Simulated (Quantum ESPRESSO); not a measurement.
# AlAs (F-43m): phonons by level of theory, part 3 of 6

How much do the vibrations of AlAs (F-43m) move from one level of theory to another?

Quantum ESPRESSO 7.5; DFT LDA, scalar-relativistic, plane waves, PseudoDojo norm-conserving pseudopotentials.

So far, mean static dielectric tensor (ions relaxed, fixed cell): step 6 (zone-centre analysis) 11.4.

**10. Linear response at Γ, PBE, PseudoDojo NC**

Level of this step: DFT PBE, scalar-relativistic, plane waves, PseudoDojo norm-conserving pseudopotentials (Quantum ESPRESSO).

It starts from a fresh copy of the ground state of step 9.

The input, ph.in:

```
phonons
&INPUTPH
  prefix = 'x'
  outdir = './tmp'
  fildyn = 'g.dyn'
  tr2_ph = 1.0d-18
  epsil  = .true.
/
0.000000000000 0.000000000000 0.000000000000
```

On the command line:

```sh
$ OMP_NUM_THREADS=1 mpirun -n 4 ph.x -nk 4 -in ph.in > ph.out
```

What it wrote:

```text
[banners, grids, parts of the stress and lines that vanish by symmetry left out]
[banner, memory and clock lines left out]
Program PHONON v.7.5

[...]
Exchange-correlation= PBE
                           (   1   4   3   4   0   0   0)
[...]
kinetic-energy cut-off    =      84.0000  Ry
     charge density cut-off    =     336.0000  Ry
     convergence threshold     =      1.0E-18
[...]
Exchange-correlation= PBE
                           (   1   4   3   4   0   0   0)
[...]
q = (   0.0000000   0.0000000   0.0000000 )
     25 Sym.Ops. (with q -> -q+G )
     G cutoff =  498.5931  (  33079 G-vectors)     FFT grid: ( 45, 45, 45)
     number of k points=    72
[...]
Mode symmetry, T_d (-43m)  point group:
[...]
Dielectric constant
[...]
End of electric fields calculation
          Dielectric constant in cartesian axis
          (       9.527862663      -0.000000000       0.000000000 )
[...]
Ey  (        0.00000        2.13781        0.00000 )
      Ez  (        0.00000        0.00000        2.13781 )
           atom    2  As    Mean Z*:       -2.14365
      Ex  (       -2.14365        0.00000       -0.00000 )
      Ey  (        0.00000       -2.14365       -0.00000 )
      Ez  (       -0.00000        0.00000       -2.14365 )
          Effective charges Sum: Mean:       -0.00583
[...]
Effective charges (d Force / dE) in cartesian axis with asr applied:
           atom    1  Al    Mean Z*:        2.14073
[...]
atom    2  As    Mean Z*:       -2.14073
[...]
q = (    0.000000000   0.000000000   0.000000000 )
[...]
freq (    1) =      -0.109679 [THz] =      -3.658507 [cm-1]
     freq (    2) =      -0.109679 [THz] =      -3.658507 [cm-1]
     freq (    3) =      -0.109679 [THz] =      -3.658507 [cm-1]
     freq (    4) =      10.393030 [THz] =     346.674173 [cm-1]
     freq (    5) =      10.393030 [THz] =     346.674173 [cm-1]
     freq (    6) =      10.393030 [THz] =     346.674173 [cm-1]
[...]
Mode symmetry, T_d (-43m)  point group:
     freq (   1-   3) =         -3.7  [cm-1]   --> T_2  G_15 P_4   I+R
     freq (   4-   6) =        346.7  [cm-1]   --> T_2  G_15 P_4   I+R
```

Elapsed: 14 min, on 4 MPI ranks of Arm Neoverse N1, shared host.

Read from the output:

| Quantity | Value |
| --- | --- |
| miss of the charge sum rule | 0.005840 e |
| largest acoustic frequency at the zone centre before the sum rule | -3.66 cm⁻¹ |
| highest optical zone-centre mode (no LO-TO term) | 346.7 cm⁻¹ |
| lowest optical zone-centre mode | 346.7 cm⁻¹ |
| mean high-frequency dielectric constant | 9.528 |
| largest Born charge in size (third of the trace) | 2.144 e |

Born charge (rows field, columns displacement), before the sum rule (e), principal values of the symmetric part by kind of site:

```tsv
atom	atoms with these values	low	middle	high	mean
Al1	1	2.14	2.14	2.14	2.14
As2	1	-2.14	-2.14	-2.14	-2.14
```

In full for As2:

```
-2.14  0.00  0.00
 0.00 -2.14  0.00
 0.00  0.00 -2.14
```

The acoustic modes at Γ come out as far as 3.7 cm⁻¹ from zero, where they should vanish, a small numerical error; the Born charges miss their sum rule by 0.0058 e, which is good.

**11. Modes with the sum rule, PBE, PseudoDojo NC**

The input, dynmat.in:

```
&INPUT
  fildyn = 'g.dyn'
  asr    = 'simple'
  fileig = 'dynmat.eig'
  lperm  = .true.
/
```

On the command line:

```sh
$ dynmat.x -in dynmat.in > dynmat.out
```

What it wrote:

```text
[banners, grids, parts of the stress and lines that vanish by symmetry left out]
[banner, memory and clock lines left out]
Program DYNMAT v.7.5

     Reading Dynamical Matrix from file g.dyn
     ...Force constants read
     ...epsilon and Z* read
     A direction for q was not specified:TO-LO splitting will be absent

     Polarizability (A^3 units)
     multiply by 0.260239 for Clausius-Mossotti correction
        31.883712   -0.000000    0.000000
        -0.000000   31.883712    0.000000
[...]
IR activities are in (D/A)^2/amu units

# mode   [cm-1]    [THz]      IR
    1     -0.00   -0.0000    0.0000
    2     -0.00   -0.0000    0.0000
    3     -0.00   -0.0000    0.0000
    4    346.68   10.3933    5.3297
    5    346.68   10.3933    5.3297
    6    346.68   10.3933    5.3297

Electronic dielectric permittivity tensor (relative, adimensional)
[...]
... with zone-center polar mode contributions
[...]
0.000000   11.540919    0.000000
         0.000000    0.000000   11.540919
```

Wall time 0.47 s (1 thread).

Numbers from this step:

```
mean static dielectric constant : 11.54
```

Unit eigenvectors of the mass-weighted matrix after the sum rule; no LO-TO term. The modes at Γ (shares of kinetic energy by element, %):

```tsv
mode	frequency (cm⁻¹)	symmetry	Al %	As %
1	0.0	acoustic	26	74
2	0.0	acoustic	26	74
3	0.0	acoustic	26	74
4	346.7	T2	74	26
5	346.7	T2	74	26
6	346.7	T2	74	26
```

With PBE and PseudoDojo NC the highest optical mode lies at 347 cm⁻¹, -3.4 % from the first level, in a cell 5.6 % larger.

**12. Check by a frozen phonon, PBE, PseudoDojo NC**

The atoms are moved along one mode, by 0.015 Å at most in any Cartesian component, and the restoring forces give its frequency without the response code: a check of the response kernel of this functional.

The input, frozen.in:

```
&CONTROL
  calculation = 'scf'
  prefix      = 'x'
  outdir      = './tmp'
  pseudo_dir  = './pseudo'
  tprnfor     = .true.
/
&SYSTEM
  ibrav       = 0
  nat         = 2
  ntyp        = 2
  ecutwfc     = 84.0
  occupations = 'fixed'
  nbnd        = 11
/
&ELECTRONS
  conv_thr         = 1.0d-11
  mixing_beta      = 0.7
  electron_maxstep = 100
/
ATOMIC_SPECIES
 Al     26.9815  Al.upf
 As     74.9216  As.upf
CELL_PARAMETERS angstrom
    -2.863976934    0.000000000    2.863976934
     0.000000000    2.863976934    2.863976934
    -2.863976934    2.863976934    0.000000000
ATOMIC_POSITIONS crystal
 Al    -0.002618736   0.002618736   0.002618736
 As     0.250943098   0.249056902   0.249056902
K_POINTS automatic
 12 12 12 0 0 0
```

On the command line:

```sh
$ OMP_NUM_THREADS=1 mpirun -n 4 pw.x -nk 4 -in frozen.in > frozen.out
```

What it wrote:

```text
[banner, memory and clock lines left out]
Program PWSCF v.7.5

     Message from routine setup:
     using ibrav=0 with symmetry is DISCOURAGED, use correct ibrav instead

     G-vector sticks info

     bravais-lattice index     =            0
     lattice parameter (alat)  =       7.6539  a.u.
     unit-cell volume          =     317.0554 (a.u.)^3
     number of atoms/cell      =            2
     number of atomic types    =            2
     number of electrons       =        18.00
     number of Kohn-Sham states=           11
     kinetic-energy cutoff     =      84.0000  Ry
     charge density cutoff     =     336.0000  Ry
     scf convergence threshold =      1.0E-11
     mixing beta               =       0.7000
     number of iterations used =            8  plain     mixing
     Exchange-correlation= PBE
                           (   1   4   3   4   0   0   0)

     celldm(1)=   7.653911  celldm(2)=   0.000000  celldm(3)=   0.000000
     celldm(4)=   0.000000  celldm(5)=   0.000000  celldm(6)=   0.000000

     crystal axes: (cart. coord. in units of alat)
               a(1) = (  -0.707107   0.000000   0.707107 )
               a(2) = (   0.000000   0.707107   0.707107 )
               a(3) = (  -0.707107   0.707107   0.000000 )

     reciprocal axes: (cart. coord. in units 2 pi/alat)
               b(1) = ( -0.707107 -0.707107  0.707107 )
               b(2) = (  0.707107  0.707107  0.707107 )
               b(3) = ( -0.707107  0.707107 -0.707107 )

     PseudoPot. # 1 for Al read from file:
     ./pseudo/Al.upf
     Pseudo is Norm-conserving + core correction, Zval =  3.0
     Using radial grid of 1876 points,  6 beta functions with:
                l(1) =   0
                l(2) =   0
                l(3) =   1
                l(4) =   1
                l(5) =   2
                l(6) =   2

     PseudoPot. # 2 for As read from file:
     ./pseudo/As.upf
     Pseudo is Norm-conserving + core correction, Zval = 15.0
     Using radial grid of 1358 points,  6 beta functions with:
                l(1) =   0
                l(2) =   0
                l(3) =   1
                l(4) =   1
                l(5) =   2
                l(6) =   2

     atomic species   valence    mass     pseudopotential
     Al                3.00    26.98150     Al( 1.00)
     As               15.00    74.92160     As( 1.00)

      4 Sym. Ops. (no inversion) found

   Cartesian axes

     site n.     atom                  positions (alat units)
         1        Al     tau(   1) = (  -0.0000000   0.0037035  -0.0000000  )
         2        As     tau(   2) = (  -0.3535534   0.3522196   0.3535534  )

     number of k points=   280

     Number of k-points >= 100: set verbosity='high' to print them.

     Dense  grid:    33079 G-vectors     FFT dimensions: (  45,  45,  45)

     Initial potential from superposition of free atoms

     starting charge      17.9973, renormalised to      18.0000
     Starting wfcs are   13 randomized atomic wfcs

     per-process dynamical memory:    74.9 Mb

     Self-consistent Calculation

     iteration #  1     ecut=    84.00 Ry     beta= 0.70
     Davidson diagonalization with overlap
     ethr =  1.00E-02,  avg # of iterations =  3.4

     Threshold (ethr) on eigenvalues was too large:
     Diagonalizing with lowered threshold

     Davidson diagonalization with overlap
     ethr =  3.39E-04,  avg # of iterations =  3.4

     total energy              =    -216.82984259 Ry
     estimated scf accuracy    <       0.06270603 Ry

     iteration #  2     ecut=    84.00 Ry     beta= 0.70
     Davidson diagonalization with overlap
     ethr =  3.48E-04,  avg # of iterations =  2.1

     total energy              =    -216.83923505 Ry
     estimated scf accuracy    <       0.00679372 Ry

     iteration #  3     ecut=    84.00 Ry     beta= 0.70
     Davidson diagonalization with overlap
     ethr =  3.77E-05,  avg # of iterations =  3.2

     total energy              =    -216.84055884 Ry
     estimated scf accuracy    <       0.00037221 Ry

     iteration #  4     ecut=    84.00 Ry     beta= 0.70
     Davidson diagonalization with overlap
     c_bands:  1 eigenvalues not converged
     c_bands:  1 eigenvalues not converged
     c_bands:  1 eigenvalues not converged
     ethr =  2.07E-06,  avg # of iterations =  5.5

     total energy              =    -216.84057999 Ry
     estimated scf accuracy    <       0.00001941 Ry

     iteration #  5     ecut=    84.00 Ry     beta= 0.70
     Davidson diagonalization with overlap
     ethr =  1.08E-07,  avg # of iterations =  2.6

     total energy              =    -216.84058570 Ry
     estimated scf accuracy    <       0.00000108 Ry

     iteration #  6     ecut=    84.00 Ry     beta= 0.70
     Davidson diagonalization with overlap
     ethr =  6.02E-09,  avg # of iterations =  2.3

     total energy              =    -216.84058579 Ry
     estimated scf accuracy    <       0.00000019 Ry

     iteration #  7     ecut=    84.00 Ry     beta= 0.70
     Davidson diagonalization with overlap
     ethr =  1.04E-09,  avg # of iterations =  2.6

     total energy              =    -216.84058584 Ry
     estimated scf accuracy    <          2.4E-09 Ry

     iteration #  8     ecut=    84.00 Ry     beta= 0.70
     Davidson diagonalization with overlap
     ethr =  1.36E-11,  avg # of iterations =  4.6

     total energy              =    -216.84058584 Ry
     estimated scf accuracy    <          4.0E-09 Ry

     iteration #  9     ecut=    84.00 Ry     beta= 0.70
     Davidson diagonalization with overlap
     ethr =  1.36E-11,  avg # of iterations =  2.2

     End of self-consistent calculation

     Number of k-points >= 100: set verbosity='high' to print the bands.

     highest occupied, lowest unoccupied level (ev):     6.1688    7.6111

!    total energy              =    -216.84058585 Ry
     estimated scf accuracy    <          7.3E-12 Ry

     The total energy is the sum of the following terms:
     one-electron contribution =    -137.08404106 Ry
     hartree contribution      =      75.69996658 Ry
     xc contribution           =     -49.67357853 Ry
     ewald contribution        =    -105.78293283 Ry

     convergence has been achieved in   9 iterations

     Forces acting on atoms (cartesian axes, Ry/au):

     atom    1 type  1   force =    -0.00000000   -0.00695319   -0.00000000
     atom    2 type  2   force =     0.00000000    0.00695319    0.00000000

     Total force =     0.009833     Total SCF correction =     0.000002

     XML data file, charge density, pseudopotentials, collected wavefunctions
```

Elapsed: 1.8 min, on 4 MPI ranks; 7.2 min of CPU time.

Read from the output:

- gap on the k-mesh: 1.442 eV
- frequency from the forces: 346.6 cm⁻¹
- frequency from linear response: 346.7 cm⁻¹

The forces give 346.6 cm⁻¹ against 346.7 cm⁻¹ from linear response after the sum rule.

**13. Relaxing the cell and atoms, PBE+D3(BJ), GBRV ultrasoft**

The potential files change with the level, under the same file names as before.

This step: DFT PBE+D3(BJ), scalar-relativistic, plane waves, GBRV ultrasoft pseudopotentials (Quantum ESPRESSO 7.5).

The input, relax.in:

```
&CONTROL
  calculation   = 'vc-relax'
  prefix        = 'x'
  outdir        = './tmp'
  pseudo_dir    = './pseudo'
  tprnfor       = .true.
  tstress       = .true.
  forc_conv_thr = 2.0d-05
  etot_conv_thr = 1.0d-07
  nstep         = 40
/
&SYSTEM
  ibrav           = 0
  nat             = 2
  ntyp            = 2
  ecutwfc         = 48
  ecutrho         = 288.0
  occupations     = 'fixed'
  nbnd            = 6
  vdw_corr        = 'grimme-d3'
  dftd3_version   = 4
  dftd3_threebody = .false.
/
&ELECTRONS
  conv_thr         = 1.0d-11
  mixing_beta      = 0.7
  electron_maxstep = 100
/
&IONS
/
&CELL
  press_conv_thr = 0.2
/
ATOMIC_SPECIES
 Al     26.9815  Al.upf
 As     74.9216  As.upf
CELL_PARAMETERS angstrom
    -2.812054437    0.000000000    2.812054437
     0.000000000    2.812054437    2.812054437
    -2.812054437    2.812054437    0.000000000
ATOMIC_POSITIONS crystal
 Al     0.000000000   0.000000000   0.000000000
 As     0.250000000   0.250000000   0.250000000
K_POINTS automatic
 10 10 10 0 0 0
```

On the command line:

```sh
$ OMP_NUM_THREADS=1 mpirun -n 4 pw.x -nk 4 -in relax.in > relax.out
```

What it wrote:

```text
[banners, grids, parts of the stress and lines that vanish by symmetry left out]
[banner, memory and clock lines left out]
Program PWSCF v.7.5

[...]
kinetic-energy cutoff     =      48.0000  Ry
     charge density cutoff     =     288.0000  Ry
     scf convergence threshold =      1.0E-11
[...]
energy convergence thresh.=      1.0E-07
     force convergence thresh. =      2.0E-05
     press convergence thresh. =      2.0E-01
     Exchange-correlation= SLA  PW   PBE  PBE
                           (   1   4   3   4   0   0   0)
[...]
24 Sym. Ops. (no inversion) found
[...]
number of k points=    47
[...]
End of self-consistent calculation
[...]
highest occupied, lowest unoccupied level (ev):     5.0664    6.4613
!    total energy              =     -47.09650352 Ry
[...]
convergence has been achieved in   9 iterations
[...]
charge density cutoff     =     288.0000  Ry
     scf convergence threshold =      1.0E-13
[...]
press convergence thresh. =      2.0E-01
     Exchange-correlation= SLA  PW   PBE  PBE
                           (   1   4   3   4   0   0   0)
[...]
24 Sym. Ops. (no inversion) found
[...]
number of k points=    47
[...]
c_bands:  1 eigenvalues not converged
[...]
End of self-consistent calculation
[...]
highest occupied, lowest unoccupied level (ev):     4.8314    6.2703
!    total energy              =     -47.09697624 Ry
[...]
convergence has been achieved in  12 iterations
[...]
atom    1 type  1   force =     0.00000000    0.00000000    0.00000000
     atom    2 type  2   force =     0.00000000   -0.00000000    0.00000000
     Total force =     0.000000     Total SCF correction =     0.000000
[...]
total   stress  (Ry/bohr**3)                   (kbar)     P=       -0.02
[...]
XML data file, charge density, pseudopotentials, collected wavefunctions
```

Run time: 36 s. Hardware: 4 MPI ranks.

Relaxation path:

```tsv
step	energy less that of the first step (eV)	largest force (eV/Å)	pressure (GPa)	volume (Å³)
1	0.0000	0.0000	1.89	44.47
2	-0.0040	0.0000	1.13	44.90
3	-0.0062	0.0000	0.33	45.38
4	-0.0064	0.0000	0.01	45.58
5	-0.0064	0.0000	0.00	45.58
6	-0.0064	0.0000	0.00	45.58
```

```tsv
conventional cell, symmetrised	before	after	change
a (Å)	5.624	5.670	+0.8 %
b (Å)	5.624	5.670	+0.8 %
c (Å)	5.624	5.670	+0.8 %
volume (Å³/atom)	22.24	22.79	+2.5 %
```

The relaxed structure:

```
CELL_PARAMETERS angstrom
-2.83520 0.00000 2.83520
0.00000 2.83520 2.83520
-2.83520 2.83520 0.00000
ATOMIC_POSITIONS crystal
Al 0.00000 0.00000 0.00000
As 0.25000 0.25000 0.25000
```

This step gave:

- volume per atom: 22.79 Å³
- pressure: -0.002 GPa
- gap on the k-mesh: 1.439 eV

The volume changes by +2.5 % from the cell with which this run began.

**14. Ground state, PBE+D3(BJ), GBRV ultrasoft**

The input, scf.in:

```
&CONTROL
  calculation = 'scf'
  prefix      = 'x'
  outdir      = './tmp'
  pseudo_dir  = './pseudo'
  tprnfor     = .true.
  tstress     = .true.
/
&SYSTEM
  ibrav           = 0
  nat             = 2
  ntyp            = 2
  ecutwfc         = 40.0
  ecutrho         = 240.0
  occupations     = 'fixed'
  nbnd            = 6
  vdw_corr        = 'grimme-d3'
  dftd3_version   = 4
  dftd3_threebody = .false.
/
&ELECTRONS
  conv_thr         = 1.0d-12
  mixing_beta      = 0.7
  electron_maxstep = 100
/
ATOMIC_SPECIES
 Al     26.9815  Al.upf
 As     74.9216  As.upf
CELL_PARAMETERS angstrom
    -2.835198264    0.000000000    2.835198264
     0.000000000    2.835198264    2.835198264
    -2.835198264    2.835198264    0.000000000
ATOMIC_POSITIONS crystal
 Al     0.000000000   0.000000000   0.000000000
 As     0.250000000   0.250000000   0.250000000
K_POINTS automatic
 12 12 12 0 0 0
```

On the command line:

```sh
$ OMP_NUM_THREADS=1 mpirun -n 4 pw.x -nk 4 -in scf.in > scf.out
```

What it wrote:

```text
[banners, grids, parts of the stress and lines that vanish by symmetry left out]
[banner, memory and clock lines left out]
Program PWSCF v.7.5

[...]
kinetic-energy cutoff     =      40.0000  Ry
     charge density cutoff     =     240.0000  Ry
     scf convergence threshold =      1.0E-12
[...]
Exchange-correlation= SLA  PW   PBE  PBE
                           (   1   4   3   4   0   0   0)
[...]
24 Sym. Ops. (no inversion) found
[...]
number of k points=    72
[...]
c_bands:  1 eigenvalues not converged
[...]
End of self-consistent calculation
[...]
highest occupied, lowest unoccupied level (ev):     4.8314    6.2704
!    total energy              =     -47.09694739 Ry
[...]
convergence has been achieved in  10 iterations
[...]
atom    1 type  1   force =     0.00000000    0.00000000    0.00000000
     atom    2 type  2   force =     0.00000000    0.00000000    0.00000000
     Total force =     0.000000     Total SCF correction =     0.000000
[...]
total   stress  (Ry/bohr**3)                   (kbar)     P=       -0.03
[...]
XML data file, charge density, pseudopotentials, collected wavefunctions
```

The job ended after 6.5 s (4 MPI ranks; 26 s of CPU time).

Read from the output:

```
pressure : -0.003000 GPa
```

[end of part 3 of 6]

[Host names and launcher messages were left out of these logs when they were recorded.]

[Logs are printed without paths, hosts, clocks, repeated set-up lines and the standing remarks that a program may print on its own settings, such as how far it seeks lower states.]

[Hosts, paths, dates, database ids (printed as entryN), source tags and the programs' standing remarks are cut or masked in the printed files.]
